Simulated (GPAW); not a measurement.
Entries from a set of simulations; values are calculated unless marked as measured.

### How the form of the self-energy moves the gap of LiTaO3 (R3c)

The structure is trigonal, space group R3c (No. 161). The conventional cell has a = 5.154 Å, b = 5.154 Å, c = 13.783 Å, α = 90.00°, β = 90.00°, γ = 120.00°. Nearest to Li lie 6 O at 2.04 to 2.31 Å. Nearest to Ta lie 6 O at 1.91 to 2.07 Å. Nearest to O lie 2 Ta at 1.91 to 2.07 Å and 2 Li at 2.04 to 2.31 Å. Farther neighbours and most contacts between anions are not listed.

```
Li Ta O
1.0
     2.57700    1.48783    4.59433
    -2.57700    1.48783    4.59433
     0.00000   -2.97566    4.59433
Li Ta O
2 2 6
Direct
  0.28080 0.28080 0.28080
  0.78080 0.78080 0.78080
  0.00090 0.00090 0.00090
  0.50090 0.50090 0.50090
  0.11927 0.36370 0.72643
  0.72643 0.11927 0.36370
  0.36370 0.72643 0.11927
  0.22643 0.86370 0.61927
  0.86370 0.61927 0.22643
  0.61927 0.22643 0.86370
```

| Item | Value |
| --- | --- |
| method | DFT, LDA, plane waves, PAW (and 3 further levels or steps) |
| program | GPAW 26.7.0 |
| settings of one run | cutoff 600 eV, GPAW PAW setups 1.2.1 data release, 4×4×4 k-mesh, nbands 249 |
| cost | 6 runs, 30 min in all on 8 MPI ranks of Intel Xeon at 2.50GHz (Skylake/Cascade Lake), shared host (the runs of this entry) |
| notes | The cell and positions come from the Crystallography Open Database and are kept as given unless a step says otherwise. Limits: no spin-orbit coupling. Bands and cutoff are finite, so the gap is not at the basis limit. The miss can reach some tenths of an eV and take either sign; the mesh is an error of its own. |
| G0W0, Godby-Needs plasmon pole | 5.783 eV |
| one-shot HSE06 | 6.027 eV |
| G0W0, extrapolated in the cutoff | 5.767 eV |
| one-shot PBE0 | 6.695 eV |
| G0W0, full frequency, Hilbert transform | 5.716 eV |
| known limits | not at the basis limit; no spin-orbit coupling |

One-shot HSE06: +0.244 eV against G0W0, Godby-Needs plasmon pole. G0W0, extrapolated in the cutoff: −0.017 eV against G0W0, Godby-Needs plasmon pole, at other bands or cutoff, so not like for like.

[Paths, hosts, dates, memory and timing lines, banners, echoed tables and standing remarks are left out of the program output.]

[Logs are printed without paths, hosts, clocks, repeated set-up lines and the standing remarks that a program may print on its own settings, such as how far it seeks lower states.]

[Runs of the session that timed out or met a known fault of the program may be left out.]

[Hosts, paths, dates, database ids (printed as entryN), source tags and the programs' standing remarks are cut or masked in the printed files.]
